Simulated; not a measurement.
# Bands by layer and vacuum level of bilayer T-HfS2, part 3 of 3

How far below the vacuum do the levels of bilayer T-HfS2 lie, and where along the normal do they sit?

DFT, PBE, plane-wave PAW, default files, scalar-relativistic (the session's first sound run).

So far, gap on the k-mesh (eV): step 2 (the crystal that the slab is cut from) 1.19.

## 5. With spin–orbit coupling

This step: DFT, PBE, plane-wave PAW, default files, with spin-orbit coupling.

Spin–orbit coupling splits and shifts levels of heavy atoms, so the bands are solved again with spinors.

Contents of input.yaml:

```yaml
crystal:
  lattice:
    - [3.6177267287, 0.0, 0.0]
    - [-1.8088633644, 3.133043251, 0.0]
    - [0.0, 0.0, 23.9143686843]
  atoms:
    - { symbol: S, position: [0.3333333333, 0.6666666667, 0.6812929375] }
    - { symbol: Hf, position: [0.0, 0.0, 0.620486412] }
    - { symbol: S, position: [0.6666666667, 0.3333333333, 0.5598019487] }
    - { symbol: S, position: [0.3333333333, 0.6666666667, 0.4401980513] }
    - { symbol: Hf, position: [0.0, 0.0, 0.379513588] }
    - { symbol: S, position: [0.6666666667, 0.3333333333, 0.3187070625] }
kpoints:
  mp_grid: { grid: [12, 12, 1] }
  band_path:
    path:
      - [0.3333333333333, 0.3333333333333, 0.0]
      - [0.0, 0.0, 0.0]
      - [0.5, 0.0, 0.0]
      - [0.3333333333333, 0.3333333333333, 0.0]
    npoints: 20
scf:
  occupations: { method: fermi_dirac, width: 0.02 }
  n_extra_bands: 18
hamiltonian:
  xc: pbe
  pseudopotentials: { kind: paw_fr }
output:
  forces: true
  write_potential: true
  volumetric_format: []
  fatbands: true
magnetization:
  noncollinear: true
  spin_orbit: true
```

The run is started by

```
dft run input.yaml --threads 4 --pin off --max-ram 12288MiB --backend cpu --events-out ev --progress --plain --runs-dir out
```

Numbers of over 12 decimals in the logs are rounded to 6 here.

Log:

```text
[...]
non-collinear run that drives no moment, with spin-orbit: no starting moment large enough to seed its density (crystal.atoms[].spin), no starting occupations that ask for one, no magnetisation constraint and no magnetic field, so the semilocal B_xc is pinned to zero
Crystal: 6 atoms, lattice volume = 271.057 Å³
Basis set: ecut = 420 eV, 5203 PW (Γ), exchange–correlation on 50×50×320 points (8 copies of the dense FFT grid, shifted against one another)
Bands: 94, of which v1, the nominal top of the filled ones, is band 76 counted from 1 (75 counted from 0)
Symmetry: 12 space group operations + 12 with time reversal
[...]
k-points: 19 of 144
Projection manifold: j_resolved (fully-relativistic pseudo-atomic orbitals)
[...]
SCF iter   1: F=—  HF=-35099.346372 eV  |F-HF|=—  |Δ(HF+E_count)|=         —  Δρ=3.73e-2  dr2=5.94e0  dr2_m=0.00e0 (ungated)  ethr=3.10e-3  |M|=0.00e0 ∫|m|=0.00e0 μB  |m|>n=0.0e0 m-floor=0.0e0 τ_xc=0.0e0  β_m=0.30  ⟨swp⟩=7.3  Hψ=4610  notcnv=0  defer=36
[...]
spin=Noncollinear: Resta preconditioning applied to the charge; magnetization (m_x, m_y, m_z) channels mix plain (no charge-response kernel on spin).
SCF iter   2: F=—  HF=-35098.070391 eV  |F-HF|=—  |Δ(HF+E_count)|=    1.28e0  Δρ=2.24e-2  dr2=1.82e0  dr2_m=0.00e0 (ungated)  ethr=3.10e-3  |M|=0.00e0 ∫|m|=0.00e0 μB  |m|>n=0.0e0 m-floor=0.0e0 τ_xc=0.0e0  β_m=0.47  ⟨swp⟩=2.7  Hψ=1358  notcnv=0  defer=226
[...]
SCF iter  11: F=-35097.621361 eV  HF=-35097.621361 eV  |F-HF|=9.75e-10  |Δ(HF+E_count)|=   2.06e-8  Δρ=8.13e-7  dr2=3.57e-9  dr2_m=0.00e0 (ungated)  ethr=1.32e-10  |M|=0.00e0 ∫|m|=0.00e0 μB  |m|>n=0.0e0 m-floor=0.0e0 τ_xc=0.0e0  ⟨swp⟩=18.6  Hψ=7942  notcnv=0
SCF 1 converged in 11 iterations: F = -35097.621361 eV  dr2 = 3.57e-9
[...]
SCF converged after 11 iterations
Magnetization: |M| = 0.0000 μB,  M = (+0.0000, +0.0000, +0.0000) μB
Absolute magnetization: 0.0000 μB (∫|m|)
  site 0: m = (+0.0000, +0.0000, +0.0000) μB, |m| = 0.0000 μB  (R = 1.05 Å)
  site 1: m = (+0.0000, +0.0000, +0.0000) μB, |m| = 0.0000 μB  (R = 1.05 Å)
  site 2: m = (+0.0000, +0.0000, +0.0000) μB, |m| = 0.0000 μB  (R = 1.05 Å)
  site 3: m = (+0.0000, +0.0000, +0.0000) μB, |m| = 0.0000 μB  (R = 1.05 Å)
  site 4: m = (+0.0000, +0.0000, +0.0000) μB, |m| = 0.0000 μB  (R = 1.05 Å)
  site 5: m = (+0.0000, +0.0000, +0.0000) μB, |m| = 0.0000 μB  (R = 1.05 Å)
Free energy (F): -35097.621361 eV
[...]
Internal energy: -35097.621361 eV  (E = F + TS)
E sigma→0 (E₀):  -35097.621361 eV
Fermi energy:    1.832139 eV
[...]
--- Forces (eV/Å), atoms counted from 1 ---
  atom   1  S      0.00000000     0.00000000     0.08614545
  atom   2  Hf    -0.00000000    -0.00000000     0.07715878
  atom   3  S     -0.00000000    -0.00000000     0.03930404
  atom   4  S      0.00000000     0.00000000    -0.03930404
  atom   5  Hf     0.00000000     0.00000000    -0.07715878
  atom   6  S     -0.00000000    -0.00000000    -0.08614545
  max |Σ_I F_I| component: 1.45e-19 eV/Å
--- Band table (eV; the first three rows and the last of 19) ---
  k-point 0: bands = [... 72 lower, 1.2095, 1.2095, 1.3007, 1.3007, 3.2355, 3.2355, 3.2499, 3.2499, ... 14 higher]
  k-point 1: bands = [... 72 lower, 0.9818, 0.9818, 1.0714, 1.0714, 3.2676, 3.2676, 3.2987, 3.2987, ... 14 higher]
  k-point 2: bands = [... 72 lower, 0.6634, 0.6634, 1.0211, 1.0211, 3.1137, 3.1137, 3.1381, 3.1381, ... 14 higher]
  k-point 18: bands = [... 72 lower, -0.5857, -0.5857, -0.4387, -0.4387, 3.9630, 3.9630, 4.0697, 4.0697, ... 14 higher]
```

Run time: 3.8 min. Hardware: 4 threads of Arm Neoverse V1, shared host; peak memory 2.4 GiB.

Numbers from this step:

```
free energy                                                         : -35097.6214 eV
Fermi energy                                                        : 1.832 eV
gap on the k-mesh                                                   : 1.088 eV
gap on the path                                                     : 1.088 eV
least direct gap on the path                                        : 1.935 eV
valence top on path                                                 : 0 eV
ionisation potential, upper face                                    : 6.259 eV
upper vacuum level less the lowest empty level (Kohn–Sham affinity) : 5.170 eV
ionisation potential, lower face                                    : 6.259 eV
```

The electronic bands at the labelled points (eV, zero at the valence-band maximum; v1 is the highest filled band, c1 the lowest empty one):

```csv
point,v4,v3,v2,v1,c1,c2,c3,c4
K,-1.89,-1.89,-1.74,-1.74,2.66,2.66,2.77,2.77
halfway,-0.77,-0.77,-0.64,-0.64,2.22,2.22,2.32,2.32
Γ,-0.09,-0.09,0.00,0.00,1.94,1.94,1.95,1.95
halfway,-0.82,-0.82,-0.46,-0.46,1.54,1.54,1.57,1.57
M,-1.21,-1.21,-0.98,-0.98,1.09,1.09,1.16,1.16
halfway,-1.59,-1.59,-1.32,-1.32,1.90,1.90,2.05,2.05
K,-1.89,-1.89,-1.74,-1.74,2.66,2.66,2.77,2.77
```

The two runs compared:

```csv
quantity,this run,base run,difference
"ionisation potential, upper face (eV)",6.2588,6.3275,-0.0687
upper vacuum level less the lowest empty level (Kohn–Sham affinity) (eV),5.1705,5.1756,-0.00510
gap on the k-mesh (eV),1.0883,1.1519,-0.0636
```

The two runs differ clearly in the gap on the k-mesh: 1.09 eV against 1.15 eV.

## 6. With LDA

This step: DFT, LDA, plane-wave PAW, default files, scalar-relativistic.

The run is repeated with LDA on the same cell, to see how much the levels hang on the functional.

Contents of input.yaml:

```yaml
crystal:
  lattice:
    - [3.6177267287, 0.0, 0.0]
    - [-1.8088633644, 3.133043251, 0.0]
    - [0.0, 0.0, 23.9143686843]
  atoms:
    - { symbol: S, position: [0.3333333333, 0.6666666667, 0.6812929375] }
    - { symbol: Hf, position: [0.0, 0.0, 0.620486412] }
    - { symbol: S, position: [0.6666666667, 0.3333333333, 0.5598019487] }
    - { symbol: S, position: [0.3333333333, 0.6666666667, 0.4401980513] }
    - { symbol: Hf, position: [0.0, 0.0, 0.379513588] }
    - { symbol: S, position: [0.6666666667, 0.3333333333, 0.3187070625] }
kpoints:
  mp_grid: { grid: [12, 12, 1] }
scf:
  occupations: { method: fermi_dirac, width: 0.02 }
  n_extra_bands: 9
hamiltonian:
  xc: lda
  pseudopotentials: { kind: paw }
output:
  forces: true
  write_potential: true
  volumetric_format: []
  eigenstates:
    kpoints:
      - [0.33333333, 0.33333333, 0.0]
      - [0.31666667, 0.31666667, 0.0]
      - [0.3, 0.3, 0.0]
      - [0.28333333, 0.28333333, 0.0]
      - [0.26666667, 0.26666667, 0.0]
      - [0.25, 0.25, 0.0]
      # [... 40 more points ...]
      - [0.36666667, 0.26666667, 0.0]
      - [0.35, 0.3, 0.0]
    e_range: [-8.0, 6.0]
    unfold:
      supercell_matrix: [[1, 0, 0], [0, 1, 0], [0, 0, 1]]
      layers:
        axis: 3
        edges: [0.151444, 0.409856, 0.409956, 0.590043, 0.590143, 0.848556]
```

Log:

```text
[...]
Crystal: 6 atoms, lattice volume = 271.057 Å³
Basis set: ecut = 420 eV, 5203 PW (Γ)
Bands: 47, of which v1, the nominal top of the filled ones, is band 38 counted from 1 (37 counted from 0)
Symmetry: 12 space group operations
[...]
k-points: 19 of 144
[...]
SCF iter   1: F=—  HF=-34441.188024 eV  |F-HF|=—  |Δ(HF+E_count)|=         —  Δρ=5.29e-3  dr2=1.38e-1  ethr=1.77e-3  ⟨swp⟩=8.1  Hψ=3815  notcnv=0
[...]
SCF iter   8: F=-34441.159335 eV  HF=-34441.159335 eV  |F-HF|=4.79e-9  |Δ(HF+E_count)|=   1.38e-7  Δρ=3.12e-6  dr2=3.92e-8  ethr=1.32e-10  ⟨swp⟩=16.0  Hψ=8092  notcnv=0
SCF 1 converged in 8 iterations: F = -34441.159335 eV  dr2 = 3.92e-8
[...]
SCF converged after 8 iterations
Free energy (F): -34441.159335 eV
[...]
Internal energy: -34441.159335 eV  (E = F + TS)
E sigma→0 (E₀):  -34441.159335 eV
Fermi energy:    1.544900 eV
[...]
--- Forces (eV/Å), atoms counted from 1 ---
  atom   1  S      0.00000000     0.00000000    -0.47862162
  atom   2  Hf    -0.00000000    -0.00000000     0.05806365
  atom   3  S     -0.00000000    -0.00000000     0.38629640
  atom   4  S      0.00000000     0.00000000    -0.38629640
  atom   5  Hf     0.00000000     0.00000000    -0.05806365
  atom   6  S     -0.00000000    -0.00000000     0.47862162
  max |Σ_I F_I| component: 1.11e-16 eV/Å
--- Band table (eV; the first three rows and the last of 19) ---
  k-point 0: bands = [... 34 lower, 0.9633, 0.9633, 1.0547, 1.0547, 2.9000, 2.9000, 2.9291, 2.9291, ... 5 higher]
  k-point 1: bands = [... 34 lower, 0.5178, 0.7405, 0.7858, 0.8478, 2.9268, 2.9633, 3.1637, 3.1940, ... 5 higher]
  k-point 2: bands = [... 34 lower, 0.2636, 0.3365, 0.4594, 0.8194, 2.7674, 2.7922, 3.7013, 3.7119, ... 5 higher]
  k-point 18: bands = [... 34 lower, -0.9995, -0.7918, -0.7918, -0.6628, 3.6010, 3.7161, 4.3679, 4.3679, ... 5 higher]
```

The job ended after 12 s (4 threads; peak memory 0.72 GiB; 46 s of CPU time).

This step gave:

```
free energy                                                         : -34441.1593 eV
Fermi energy                                                        : 1.545 eV
gap on the k-mesh                                                   : 0.9923 eV
ionisation potential, upper face                                    : 6.476 eV
upper vacuum level less the lowest empty level (Kohn–Sham affinity) : 5.483 eV
ionisation potential, lower face                                    : 6.476 eV
```

A(k,E), total over k along the path and E. Zero: valence-band maximum.

Ten even steps from '0' (0.03 eV⁻¹) to '9' (6.42 eV⁻¹), each cell a mean:
```
012334455442224443310000000100
000122111100000111001122210000
234333331000000001356766777532
653210013310001245542100011356
444444322234444442100000000134
111234567776666410000000002321
000000000113432233321000132000
000000000000000000123333310000
000000000001110000000000000000
000000112358886422100000000000
000023334662225565543222100000
123431243422222422355555643321
985445543100100132112233355689
345776544334443446666777788643
134433444455445433444333333431
974446654321111244543222223469
444442222222222222233100001344
000000000011211100002332333200
000000000000000000000011100000
000000000000000000000000000000
000000000000000000000000000000
000000000000000000000000000000
```
Columns: k along the path (Å⁻¹) from 0 to 2.74; rows upwards: E (eV) from -7.21 to 5.21.

Peaks of A(k,E) at the labelled points: for each region the eleven nearest the zero at most, each over 6 % of that point's highest, and the highest may be left out; weight and spread sum the levels within three half widths or 0.3 eV, so near peaks share levels. Peaks of the spectral function, the first 40 of 62 rows:

```csv
point,weight on,E (eV),A (1/eV),weight near the peak,rms spread of levels (eV)
K,total,-3.69,8.145,6,0.163
K,total,-2.03,8.32,6,0.135
K,total,-1.87,7.734,6,0.135
K,total,2.61,4.021,2,0.058
K,total,3.35,5.858,4,0.112
K,total,3.51,5.814,4,0.112
K,top,-3.55,2.461,1.794,0.169
K,top,-2.03,2.699,1.889,0.131
K,top,2.61,1.618,0.806,0.058
K,top,3.35,2.343,1.603,0.112
K,top,3.51,2.33,1.603,0.112
K,middle,-3.71,3.863,2.409,0.138
K,middle,-2.03,2.918,2.219,0.142
K,middle,-1.85,2.835,2.219,0.142
K,middle,2.61,0.783,0.387,0.058
K,middle,3.33,1.169,0.793,0.112
K,middle,3.51,1.149,0.793,0.112
Γ,total,-4.61,2.293,1,0
Γ,total,-3.91,2.375,1,0
Γ,total,-2.71,8.51,4,0.014
Γ,total,-1.43,2.416,1,0
Γ,total,-0.05,8.245,5,0.142
Γ,total,1.87,8.637,4,0.015
Γ,total,2.57,3.685,2,0.082
Γ,top,-4.61,0.727,0.313,0
Γ,top,-3.91,0.907,0.388,0
Γ,top,-2.71,2.923,1.375,0.014
Γ,top,-1.43,0.792,0.329,0
Γ,top,-0.05,2.269,1.397,0.146
Γ,top,1.87,3.466,1.617,0.015
Γ,top,2.55,1.201,0.627,0.082
Γ,middle,-4.61,0.837,0.373,0
Γ,middle,-3.91,0.561,0.223,0
Γ,middle,-2.71,2.659,1.248,0.014
Γ,middle,-1.43,0.83,0.341,0
Γ,middle,-0.05,3.704,2.204,0.135
Γ,middle,1.87,1.697,0.763,0.015
Γ,middle,2.63,1.317,0.745,0.081
M,total,-4.93,4.113,2,0.034
M,total,-3.39,2.715,2,0.195
```

From the valence-band maximum. Table of planar mean, electrostatic potential by z:

z (Å), planar mean, electrostatic potential (eV) and a bar from the least value:
```
        0       6.48 ##############################
        1       6.48 ##############################
        2       6.48 ##############################
        3       6.48 ##############################
        4       6.48 ##############################
        5       6.47 ##############################
        6       6.24 ##############################
        7       0.76 ###################
        8      -5.73 #######
        9      -9.77 
       10      -5.80 #######
       11      -1.34 ################
       12       5.62 ############################
       13      -2.44 ##############
       14      -5.86 #######
       15      -9.58 
       16      -5.69 ########
       17       1.97 ######################
       18       6.29 ##############################
       19       6.47 ##############################
       20       6.48 ##############################
       21       6.48 ##############################
       22       6.48 ##############################
       23       6.48 ##############################
```

Levels are drawn here with a half width of 0.15 eV, so heights of A(k,E) don't compare between steps with other widths.

Side by side:

```csv
quantity,this run,base run,difference
"ionisation potential, upper face (eV)",6.4756,6.3275,0.148
upper vacuum level less the lowest empty level (Kohn–Sham affinity) (eV),5.4834,5.1756,0.308
gap on the k-mesh (eV),0.99225,1.1519,-0.160
```

The two runs differ clearly in the gap on the k-mesh: 0.992 eV against 1.15 eV.

## 7. Outcome

* ionisation potential: 6.33 eV
* electron affinity (Kohn–Sham): 5.18 eV

In words: The valence top of bilayer T-HfS2 lies 6.33 eV below the vacuum and the lowest empty level 5.18 eV without spin–orbit coupling (6.26 and 5.17 eV with it). The gap on the path is indirect, from Γ to M; with spin–orbit coupling it is indirect, from Γ to M, 1.09 eV. At 21.2 eV the valence spectrum has its highest listed peaks within 9.85 eV at 1.2 eV (S 3p), 2.4 eV (S 3p) and 3.3 eV (S 3p). At 1486.7 eV the valence spectrum has its highest listed peak within 13 eV at 11.9 eV (Hf 4f). The shell named is the one with most of the intensity, cross sections included, not always the one with most states there. In the main run, from 1486.7 eV towards hard X-rays the S 3s share grows by 17 points, as its cross section falls more slowly with photon energy than those of the shells it gains on. With spin-orbit coupling on, the ionisation potential moves from 6.33 to 6.26 eV. With LDA, the ionisation potential moves from 6.33 to 6.48 eV. The structure comes from a computed Materials Project entry, not from a measurement. Semilocal functionals put filled localised shells such as Hf 4f too near the top of the filled states. The affinity uses the Kohn–Sham gap, which is too small, so the true affinity is lower and the true ionisation potential usually higher.

[Logs are printed without paths, hosts, clocks, repeated set-up lines and the standing remarks that a program may print on its own settings, such as how far it seeks lower states.]

[Hosts, paths, dates, database ids (printed as entryN), source tags and the programs' standing remarks are cut or masked in the printed files.]

[Maps of the electrostatic potential energy from the program leave out the sawtooth potential of an applied field or a dipole correction, so their vacuum need not be flat; work functions include it.]
